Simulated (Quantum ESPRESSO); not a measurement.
# Bands by layer and vacuum level of monolayer P, strain -2 %, part 4 of 6

Aim: the bands that angle-resolved photoemission would see on monolayer P, strain -2 %, and the vacuum level.

Quantum ESPRESSO 7.5; DFT, PBEsol, plane waves, ultrasoft GBRV pseudopotentials, scalar-relativistic.

So far, gap on the k-mesh (eV): step 2 (the crystal that the slab is cut from) 0.0576; step 3 (relaxation) 0.476; step 4 (self-consistent run) 0.476.

## Step 6: Projected DOS and spectra

projwfc.x splits the states by atom and shell, which the spectra need, since each shell has its own cross section.

projwfc.in

```
&projwfc
  prefix = 'pes'
  outdir = './tmp'
  filpdos = 'pes'
  ngauss = 0
  degauss = 0.00882
  DeltaE = 0.05
  Emin = -30.77
  Emax = 11.23
/
```

On the command line:

```bash
> OMP_NUM_THREADS=1 mpirun -n 4 projwfc.x -in projwfc.in > projwfc.out
```

The program printed:

```text
[banner, memory and clock lines left out]
Program PROJWFC v.7.5 starts

          URL

     ./tmp/pes.save/

     IMPORTANT: XC functional enforced from input :
     Exchange-correlation= PBESOL
                           (   1   4  10   8   0   0   0)
     Any further DFT definition will be discarded
     Please, verify this is what you really want

     negative rho (up, down):  2.704E-04 0.000E+00

     Gaussian broadening (read from input): ngauss,degauss=   0    0.008820

     Calling projwave ....
     one sub-group per band group will be used

     linear algebra parallelized on   4 procs

  Problem Sizes
  natomwfc =           16
  nx       =            8
  nbnd     =           18
  nkstot   =           20
  npwx     =         1760
  nkb      =           72

     Atomic states used for projection
     (read from pseudopotential files):

     state #   1: atom   1 (P  ), wfc  1 (l=0 m= 1)
     state #   2: atom   1 (P  ), wfc  2 (l=1 m= 1)
     state #   3: atom   1 (P  ), wfc  2 (l=1 m= 2)
     state #   4: atom   1 (P  ), wfc  2 (l=1 m= 3)
     state #   5: atom   2 (P  ), wfc  1 (l=0 m= 1)
     state #   6: atom   2 (P  ), wfc  2 (l=1 m= 1)
     state #   7: atom   2 (P  ), wfc  2 (l=1 m= 2)
     state #   8: atom   2 (P  ), wfc  2 (l=1 m= 3)
     state #   9: atom   3 (P  ), wfc  1 (l=0 m= 1)
     state #  10: atom   3 (P  ), wfc  2 (l=1 m= 1)
     state #  11: atom   3 (P  ), wfc  2 (l=1 m= 2)
     state #  12: atom   3 (P  ), wfc  2 (l=1 m= 3)
     state #  13: atom   4 (P  ), wfc  1 (l=0 m= 1)
     state #  14: atom   4 (P  ), wfc  2 (l=1 m= 1)
     state #  15: atom   4 (P  ), wfc  2 (l=1 m= 2)
     state #  16: atom   4 (P  ), wfc  2 (l=1 m= 3)

 k =   0.0000000000  0.0000000000  0.0000000000
==== e(   1) =   -16.55968 eV ====
     psi = 0.220*[#   1]+0.220*[#   5]+0.220*[#   9]+0.220*[#  13]+0.024*[#   2]
          +0.024*[#   6]+0.024*[#  10]+0.024*[#  14]+0.005*[#   3]+0.005*[#   7]
          +0.005*[#  11]+0.005*[#  15]
    |psi|^2 = 0.998
==== e(   2) =   -13.78700 eV ====
     psi = 0.198*[#   1]+0.198*[#   5]+0.198*[#   9]+0.198*[#  13]+0.031*[#   3]
          +0.031*[#   7]+0.031*[#  11]+0.031*[#  15]+0.019*[#   2]+0.019*[#   6]
          +0.019*[#  10]+0.019*[#  14]
    |psi|^2 = 0.993
==== e(   3) =    -9.95851 eV ====
     psi = 0.169*[#   1]+0.169*[#   5]+0.169*[#   9]+0.169*[#  13]+0.045*[#   3]
          +0.045*[#   7]+0.045*[#  11]+0.045*[#  15]+0.033*[#   2]+0.033*[#   6]
          +0.033*[#  10]+0.033*[#  14]
    |psi|^2 = 0.992
==== e(   4) =    -7.07908 eV ====
     psi = 0.187*[#   2]+0.187*[#   6]+0.187*[#  10]+0.187*[#  14]+0.044*[#   3]
          +0.044*[#   7]+0.044*[#  11]+0.044*[#  15]+0.012*[#   1]+0.012*[#   5]
          +0.012*[#   9]+0.012*[#  13]
    |psi|^2 = 0.973
==== e(   5) =    -6.08606 eV ====
     psi = 0.177*[#   3]+0.177*[#   7]+0.177*[#  11]+0.177*[#  15]+0.059*[#   2]
          +0.059*[#   6]+0.059*[#  10]+0.059*[#  14]+0.008*[#   1]+0.008*[#   5]
          +0.008*[#   9]+0.008*[#  13]
    |psi|^2 = 0.979
==== e(   6) =    -5.38662 eV ====
     psi = 0.174*[#   1]+0.174*[#   5]+0.174*[#   9]+0.174*[#  13]+0.049*[#   3]
          +0.049*[#   7]+0.049*[#  11]+0.049*[#  15]+0.025*[#   2]+0.025*[#   6]
          +0.025*[#  10]+0.025*[#  14]
    |psi|^2 = 0.990
==== e(   7) =    -4.56222 eV ====
     psi = 0.245*[#   4]+0.245*[#   8]+0.245*[#  12]+0.245*[#  16]
    |psi|^2 = 0.980
==== e(   8) =    -3.21787 eV ====
     psi = 0.195*[#   3]+0.195*[#   7]+0.195*[#  11]+0.195*[#  15]+0.034*[#   2]
          +0.034*[#   6]+0.034*[#  10]+0.034*[#  14]+0.017*[#   1]+0.017*[#   5]
          +0.017*[#   9]+0.017*[#  13]
    |psi|^2 = 0.984
==== e(   9) =    -2.74722 eV ====
     psi = 0.240*[#   4]+0.240*[#   8]+0.240*[#  12]+0.240*[#  16]
    |psi|^2 = 0.962
==== e(  10) =    -1.01595 eV ====
     psi = 0.191*[#   2]+0.191*[#   6]+0.191*[#  10]+0.191*[#  14]+0.032*[#   3]
          +0.032*[#   7]+0.032*[#  11]+0.032*[#  15]+0.010*[#   1]+0.010*[#   5]
          +0.010*[#   9]+0.010*[#  13]
    |psi|^2 = 0.931
==== e(  11) =    -0.53983 eV ====
     psi = 0.160*[#   2]+0.160*[#   6]+0.160*[#  10]+0.160*[#  14]+0.037*[#   3]
          +0.037*[#   7]+0.037*[#  11]+0.037*[#  15]+0.037*[#   1]+0.037*[#   5]
          +0.037*[#   9]+0.037*[#  13]
    |psi|^2 = 0.939
==== e(  12) =     0.47743 eV ====
     psi = 0.083*[#   3]+0.083*[#   7]+0.083*[#  11]+0.083*[#  15]+0.051*[#   1]
          +0.051*[#   5]+0.051*[#   9]+0.051*[#  13]+0.022*[#   2]+0.022*[#   6]
          +0.022*[#  10]+0.022*[#  14]
    |psi|^2 = 0.625
==== e(  13) =     1.82810 eV ====
     psi = 0.149*[#   3]+0.149*[#   7]+0.149*[#  11]+0.149*[#  15]+0.041*[#   1]
          +0.041*[#   5]+0.041*[#   9]+0.041*[#  13]+0.006*[#   2]+0.006*[#   6]
          +0.006*[#  10]+0.006*[#  14]
    |psi|^2 = 0.785
==== e(  14) =     2.67052 eV ====
     psi = 0.241*[#   4]+0.241*[#   8]+0.241*[#  12]+0.241*[#  16]
    |psi|^2 = 0.964
==== e(  15) =     3.19723 eV ====
     psi = 0.001*[#   3]+0.001*[#   7]+0.001*[#  11]+0.001*[#  15]+0.001*[#   2]
          +0.001*[#   6]+0.001*[#  10]+0.001*[#  14]
    |psi|^2 = 0.010
==== e(  16) =     3.31244 eV ====
     psi = 0.002*[#   3]+0.002*[#   7]+0.002*[#  11]+0.002*[#  15]
    |psi|^2 = 0.012
[...]
psi = 0.001*[#   2]+0.001*[#   3]+0.001*[#   6]+0.001*[#   7]+0.001*[#  10]
          +0.001*[#  11]+0.001*[#  14]+0.001*[#  15]
[...]
psi = 0.001*[#   2]+0.001*[#   6]+0.001*[#  10]+0.001*[#  14]
[...]
k =   0.0000000000  0.1650622615  0.0000000000
[...]
psi = 0.207*[#   1]+0.207*[#   5]+0.207*[#   9]+0.207*[#  13]+0.023*[#   2]
          +0.023*[#   6]+0.023*[#  10]+0.023*[#  14]+0.014*[#   4]+0.014*[#   8]
          +0.014*[#  12]+0.014*[#  16]+0.005*[#   3]+0.005*[#   7]+0.005*[#  11]
          +0.005*[#  15]
[...]
psi = 0.191*[#   1]+0.191*[#   5]+0.191*[#   9]+0.191*[#  13]+0.030*[#   3]
          +0.030*[#   7]+0.030*[#  11]+0.030*[#  15]+0.018*[#   2]+0.018*[#   6]
          +0.018*[#  10]+0.018*[#  14]+0.010*[#   4]+0.010*[#   8]+0.010*[#  12]
          +0.010*[#  16]
[...]
psi = 0.176*[#   1]+0.176*[#   5]+0.176*[#   9]+0.176*[#  13]+0.035*[#   3]
          +0.035*[#   7]+0.035*[#  11]+0.035*[#  15]+0.033*[#   2]+0.033*[#   6]
[...]
+0.005*[#  16]
[...]
+0.002*[#  16]
[...]
+0.008*[#   9]+0.008*[#  13]
[...]
+0.021*[#  15]
[...]
+0.028*[#   7]+0.028*[#  11]+0.028*[#  15]
[...]
+0.002*[#  14]
[...]
+0.018*[#   9]+0.018*[#  13]
[...]
+0.011*[#  11]+0.011*[#  15]
[...]
+0.034*[#   9]+0.034*[#  13]
[...]
+0.003*[#  11]+0.003*[#  15]
[...]
+0.004*[#  14]
[...]
+0.005*[#  14]
[...]
+0.001*[#   7]+0.001*[#  11]+0.001*[#  15]
[...]
+0.010*[#   5]+0.010*[#   9]+0.010*[#  13]
[...]
+0.001*[#   7]+0.001*[#  11]+0.001*[#  15]
[...]
k =   0.0000000000  0.3301245229  0.0000000000
[...]
+0.003*[#  15]
[...]
+0.014*[#  14]
[...]
+0.012*[#  15]
[...]
+0.005*[#  13]
[...]
+0.006*[#  13]
[...]
+0.015*[#  14]
[...]
+0.006*[#  16]
[...]
+0.001*[#  16]
[...]
+0.034*[#   5]+0.034*[#   9]+0.034*[#  13]
[...]
psi = 0.002*[#   4]+0.002*[#   8]+0.002*[#  12]+0.002*[#  16]
[...]
+0.002*[#   7]+0.002*[#  11]+0.002*[#  15]
[...]
k =   0.0000000000  0.4951867844  0.0000000000
[...]
psi = 0.002*[#   4]+0.002*[#   8]+0.002*[#  12]+0.002*[#  16]
[...]
+0.002*[#   7]+0.002*[#  11]+0.002*[#  15]
[...]
k =   0.0000000000 -0.6602490459  0.0000000000
[...]
+0.003*[#   5]+0.003*[#   9]+0.003*[#  13]
[...]
+0.003*[#   5]+0.003*[#   9]+0.003*[#  13]
[...]
k =   0.1666666667  0.0000000000  0.0000000000
[...]
psi = 0.245*[#   4]+0.245*[#   8]+0.245*[#  12]+0.245*[#  16]
[...]
psi = 0.240*[#   4]+0.240*[#   8]+0.240*[#  12]+0.240*[#  16]
[...]
psi = 0.237*[#   4]+0.237*[#   8]+0.237*[#  12]+0.237*[#  16]
[...]
+0.002*[#   6]+0.002*[#  10]+0.002*[#  14]
[...]
psi = 0.215*[#   4]+0.215*[#   8]+0.215*[#  12]+0.215*[#  16]
[...]
k =   0.1666666667  0.1650622615  0.0000000000
[...]
+0.002*[#   6]+0.002*[#  10]+0.002*[#  14]
[...]
k =   0.1666666667  0.3301245229  0.0000000000
[...]
k =   0.1666666667  0.4951867844  0.0000000000
[...]
k =   0.1666666667 -0.6602490459  0.0000000000
[...]
k =   0.3333333333  0.0000000000  0.0000000000
[...]
psi = 0.244*[#   4]+0.244*[#   8]+0.244*[#  12]+0.244*[#  16]
[...]
psi = 0.241*[#   4]+0.241*[#   8]+0.241*[#  12]+0.241*[#  16]
[...]
psi = 0.234*[#   4]+0.234*[#   8]+0.234*[#  12]+0.234*[#  16]
[...]
psi = 0.220*[#   4]+0.220*[#   8]+0.220*[#  12]+0.220*[#  16]
[...]
+0.002*[#   6]+0.002*[#  10]+0.002*[#  14]
[...]
k =   0.3333333333  0.1650622615  0.0000000000
[...]
+0.002*[#   6]+0.002*[#  10]+0.002*[#  14]
[...]
k =   0.3333333333  0.3301245229  0.0000000000
[...]
+0.002*[#   7]+0.002*[#  11]+0.002*[#  15]
[...]
k =   0.3333333333  0.4951867844  0.0000000000
[...]
k =   0.3333333333 -0.6602490459  0.0000000000
[...]
k =  -0.5000000000  0.0000000000  0.0000000000
[...]
psi = 0.243*[#   4]+0.243*[#   8]+0.243*[#  12]+0.243*[#  16]
[...]
psi = 0.243*[#   4]+0.243*[#   8]+0.243*[#  12]+0.243*[#  16]
[...]
psi = 0.229*[#   4]+0.229*[#   8]+0.229*[#  12]+0.229*[#  16]
[...]
psi = 0.229*[#   4]+0.229*[#   8]+0.229*[#  12]+0.229*[#  16]
[...]
+0.002*[#   5]+0.002*[#   9]+0.002*[#  13]
[...]
+0.002*[#   5]+0.002*[#   9]+0.002*[#  13]
[...]
k =  -0.5000000000  0.1650622615  0.0000000000
[...]
k =  -0.5000000000  0.3301245229  0.0000000000
[...]
k =  -0.5000000000  0.4951867844  0.0000000000
[...]
+0.003*[#   9]+0.003*[#  13]
[...]
+0.003*[#   9]+0.003*[#  13]
[...]
+0.015*[#  12]+0.015*[#  16]
[...]
+0.015*[#  12]+0.015*[#  16]
[...]
k =  -0.5000000000 -0.6602490459  0.0000000000
[...]
+0.022*[#  10]+0.022*[#  14]
[...]
+0.022*[#  10]+0.022*[#  14]
[...]
+0.058*[#  10]+0.058*[#  14]
[...]
+0.058*[#  10]+0.058*[#  14]
[...]
==== e(  11) =     1.28823 eV ====
     psi = 0.127*[#   2]+0.127*[#   6]+0.127*[#  10]+0.127*[#  14]+0.024*[#   1]
[...]
+0.005*[#  16]
    |psi|^2 = 0.662
==== e(  12) =     1.28823 eV ====
     psi = 0.127*[#   2]+0.127*[#   6]+0.127*[#  10]+0.127*[#  14]+0.024*[#   1]
[...]
+0.005*[#  16]
    |psi|^2 = 0.662
==== e(  13) =     3.60347 eV ====
     psi = 0.112*[#   3]+0.112*[#   7]+0.112*[#  11]+0.112*[#  15]+0.094*[#   4]
[...]
+0.003*[#  14]
    |psi|^2 = 0.868
==== e(  14) =     3.60347 eV ====
     psi = 0.112*[#   3]+0.112*[#   7]+0.112*[#  11]+0.112*[#  15]+0.094*[#   4]
[...]
+0.003*[#  14]
    |psi|^2 = 0.868
==== e(  15) =     4.84840 eV ====
     psi = 0.045*[#   4]+0.045*[#   8]+0.045*[#  12]+0.045*[#  16]+0.034*[#   3]
          +0.034*[#   7]+0.034*[#  11]+0.034*[#  15]+0.003*[#   1]+0.003*[#   5]
          +0.003*[#   9]+0.003*[#  13]+0.001*[#   2]+0.001*[#   6]+0.001*[#  10]
          +0.001*[#  14]
    |psi|^2 = 0.332
==== e(  16) =     4.84840 eV ====
     psi = 0.045*[#   4]+0.045*[#   8]+0.045*[#  12]+0.045*[#  16]+0.034*[#   3]
          +0.034*[#   7]+0.034*[#  11]+0.034*[#  15]+0.003*[#   1]+0.003*[#   5]
          +0.003*[#   9]+0.003*[#  13]+0.001*[#   2]+0.001*[#   6]+0.001*[#  10]
          +0.001*[#  14]
    |psi|^2 = 0.332
==== e(  17) =     4.85206 eV ====
     psi = 0.059*[#   2]+0.059*[#   6]+0.059*[#  10]+0.059*[#  14]+0.009*[#   3]
          +0.009*[#   7]+0.009*[#  11]+0.009*[#  15]+0.004*[#   4]+0.004*[#   8]
          +0.004*[#  12]+0.004*[#  16]+0.001*[#   1]+0.001*[#   5]+0.001*[#   9]
          +0.001*[#  13]
    |psi|^2 = 0.295
==== e(  18) =     4.85206 eV ====
     psi = 0.059*[#   2]+0.059*[#   6]+0.059*[#  10]+0.059*[#  14]+0.009*[#   3]
          +0.009*[#   7]+0.009*[#  11]+0.009*[#  15]+0.004*[#   4]+0.004*[#   8]
          +0.004*[#  12]+0.004*[#  16]+0.001*[#   1]+0.001*[#   5]+0.001*[#   9]
          +0.001*[#  13]
    |psi|^2 = 0.295

Lowdin Charges:

     Atom #   1: total charge =   4.9109, s =  1.6214,
     Atom #   1: total charge =   4.9109, p =  3.2895, pz=  1.1793, px=  1.1271, py=  0.9831,
     Atom #   2: total charge =   4.9109, s =  1.6214,
     Atom #   2: total charge =   4.9109, p =  3.2895, pz=  1.1793, px=  1.1271, py=  0.9831,
     Atom #   3: total charge =   4.9109, s =  1.6214,
     Atom #   3: total charge =   4.9109, p =  3.2895, pz=  1.1793, px=  1.1271, py=  0.9831,
     Atom #   4: total charge =   4.9109, s =  1.6214,
     Atom #   4: total charge =   4.9109, p =  3.2895, pz=  1.1793, px=  1.1271, py=  0.9831,
     Spilling Parameter:   0.0178
```

The job ended after 1.4 s (4 MPI ranks of AMD EPYC 9R14 (Zen 4), shared host; 4.6 s of CPU time).

Numbers from this step:

- zero of energy: valence-band maximum
- gap from the DOS mesh: 0.476 eV
- share of occupied states in no projected shell: 0.0169 of the occupied states in the window

The DOS has structure finer than the step of the table below, so its rows give means over 0.5 eV, whole bins alone (the curve runs from -15.9 to 5.12 eV). Peaks (eV: height): total -5.18: 3.27, -3.48: 4.04, -2.18: 3.23, -1.78: 3.86, 2.52: 4.38, 3.02: 4.63, 4.42: 5.03; P 3p -5.18: 2.88, -3.48: 3.50, -2.18: 2.67, -1.78: 3.24, 2.52: 3.05, 3.02: 3.23, 4.42: 2.70; P 3s -14.68: 1.11, -14.08: 0.886, -13.28: 1.13, -12.68: 1.9, -12.08: 1.32, -9.68: 1.37, -9.28: 1.7.

Table of DOS by E, zero at the valence-band maximum; means over each step; values in states/eV/cell:

```
E (eV)   total    P 3p    P 3s
 -15.5   0.454  0.0738   0.379
 -15.0   0.687   0.155   0.531
 -14.5   0.704   0.185   0.517
 -14.0   0.943   0.272   0.667
 -13.5    1.06   0.307   0.749
 -13.0   0.866   0.222   0.638
 -12.5    1.60   0.446    1.15
 -12.0    1.18   0.304   0.864
 -11.5   0.347   0.100   0.246
 -11.0   0.346   0.120   0.224
 -10.5   0.317   0.123   0.192
 -10.0    1.03   0.422   0.599
  -9.5    2.02   0.791    1.21
  -9.0    1.09   0.448   0.629
  -8.5   0.781   0.327   0.444
  -8.0   0.787   0.372   0.406
  -7.5   0.534   0.265   0.262
  -7.0  0.0614  0.0362  0.0242
  -6.5    1.19   0.852   0.315
  -6.0    1.81    1.59   0.183
  -5.5    1.71    1.54   0.132
  -5.0    2.22    2.01   0.158
  -4.5    1.98    1.46   0.485
  -4.0    1.59    1.30   0.258
  -3.5    2.94    2.57   0.309
  -3.0    2.04    1.82   0.171
  -2.5    1.46    1.29   0.136
  -2.0    2.53    2.12   0.335
  -1.5    2.70    2.26   0.372
  -1.0    1.89    1.58   0.252
  -0.5   0.724   0.600  0.0964
   0.0   0.406   0.349  0.0382
   0.5   0.283   0.230  0.0348
   1.0   0.956   0.721   0.133
   1.5    2.04    1.49   0.262
   2.0    2.24    1.63   0.317
   2.5    3.31    2.36   0.383
   3.0    3.43    2.44   0.302
   3.5    2.51    1.92   0.205
   4.0    2.29    1.53   0.163
   4.5    3.74    1.86   0.184
```

This run's widths, added to any smearing of the DOS itself: Gaussian 0.6 eV, Lorentzian 0.05 eV plus 0.05 an eV of depth. Table of intensity by binding energy, zero at the valence-band maximum; values in % of the maximum within 13 eV:

```
binding energy (eV)  21.2 eV  40.8 eV  60 eV  1486.7 eV  9251.7 eV
                 -1     1.21     1.40   1.34       1.28      0.920
                  0     16.2     15.7   15.8       12.2       7.01
                  1     69.5     69.7   69.6       56.9       35.0
                  2     92.3     91.6   91.8       73.9       44.6
                  3     83.5     78.1   80.1       58.5       30.9
                  4     70.2     73.2   72.2       62.3       40.8
                  5     78.2     75.8   76.7       59.4       34.1
                  6     58.0     57.8   57.9       46.6       28.2
                  7     16.8     24.2   21.6       26.5       22.8
                  8     19.5     39.2   32.3       50.0       48.3
                  9     27.1     62.6   50.1       83.4       82.9
                 10     21.4     52.8   42.0       71.2       71.2
                 11     6.90     28.9   22.5       40.2       41.0
                 12        -     52.9   40.1       76.3       79.3
                 13        -     59.4   45.0       85.9       89.3
                 14        -     45.7   34.7       65.8       68.4
                 15        -     34.8   26.0       51.2       53.7
```

Maxima picked by a test of local sharpness, so broad peaks and shoulders can be missing; peaks within 0.45 eV of a curve's cut are left out. Valence peaks, by row:

```
photon energy (eV)  binding energy (eV)  height (% of the maximum within 13 eV)  main shell  its share (%)
              21.2                9.404                                   31.07        P 3p          77.52
              21.2                7.904                                   19.66        P 3p           83.3
              21.2                5.154                                   79.86        P 3p          97.73
              21.2                3.354                                   99.82        P 3p          97.63
              21.2                1.704                                     100        P 3p           96.9
              40.8                12.55                                   65.13        P 3s           83.3
              40.8                9.454                                   74.27        P 3s          74.04
              40.8                5.054                                   75.97        P 3p          80.17
              40.8                4.454                                    76.7        P 3p           68.3
              40.8                3.354                                   94.99        P 3p           80.8
              40.8                1.704                                     100        P 3p          76.31
                60                12.55                                   49.34        P 3s          75.84
                60                9.454                                   59.06        P 3s          64.21
                60                5.104                                    77.3        P 3p          87.02
                60                3.354                                   96.72        P 3p             87
                60                1.704                                     100        P 3p          83.66
              1487                12.55                                   94.08        P 3s          93.49
              1487                9.454                                     100        P 3s          89.15
              1487                4.454                                    68.9        P 3s          57.21
              1487                3.404                                   72.96        P 3p          58.88
              1487                1.704                                   81.35        P 3p           52.8
              9252                12.55                                   97.86        P 3s           98.9
              9252                9.454                                     100        P 3s          98.09
              9252                6.404                                   31.75        P 3s           89.9
              9252                4.454                                   48.55        P 3s          89.33
              9252                3.454                                   40.72        P 3s          81.72
              9252                1.654                                   49.83        P 3s          84.91
```

The intensity has structure finer than the step of the table below, so its rows give means over 1 eV, whole bins alone (the curve runs from -15.9 to 1.42 eV). Peaks (eV: height): P K-beta -3.4: 99.8, -1.8: 99.0; P K-beta, E along x -3.4: 106; P K-beta, E along y -5.3: 90.8, -3.4: 94.4; P K-beta, E along z -1.5: 143; P L2,3 -12.6: 97.4, -9.5: 99.8, -4.5: 44.8, -1.7: 43.2.

Shapes are the site's partial DOS without matrix elements, which overweights lines from ligand s bands. Table of intensity by emission energy less the core level's binding energy, zero at the valence-band maximum; means over each step; values in % of the unpolarised maximum:

```
emission energy less the core level's binding energy (eV)  P K-beta  P K-beta, E along x  P K-beta, E along y  P K-beta, E along z  P L2,3
                                                      -15      7.63                 8.28                 7.47                 7.13    51.3
                                                      -14      11.6                 13.2                 12.7                 8.99    67.2
                                                      -13      14.5                 15.8                 17.1                 10.7    87.6
                                                      -12      13.7                 12.1                 18.7                 10.3    76.2
                                                      -11      12.1                 9.76                 17.8                 8.78    41.0
                                                      -10      20.4                 19.0                 26.5                 15.7    69.5
                                                       -9      24.7                 28.2                 23.0                 23.0    80.2
                                                       -8      21.6                 24.0                 20.6                 20.3    45.8
                                                       -7      28.5                 30.4                 28.2                 26.8    24.4
                                                       -6      61.7                 62.6                 73.3                 49.2    23.9
                                                       -5      80.9                 82.8                 86.0                 73.9    29.7
                                                       -4      84.9                 88.0                 80.2                 86.3    36.7
                                                       -3      91.9                 98.3                 85.5                 91.9    25.2
                                                       -2      93.7                 93.5                 65.4                  122    35.7
                                                       -1      71.8                 70.8                 28.0                  117    29.0
                                                        0      24.8                 26.3                 8.08                 40.2    5.98
```

(Part 4 of 6 ends here.)

[Logs are printed without paths, hosts, clocks, repeated set-up lines and the standing remarks that a program may print on its own settings, such as how far it seeks lower states.]

[Hosts, paths, dates, database ids (printed as entryN), source tags and the programs' standing remarks are cut or masked in the printed files.]

[Maps of the electrostatic potential energy from the unnamed code leave out the sawtooth potential of an applied field or a dipole correction, so their vacuum need not be flat; work functions include it.]
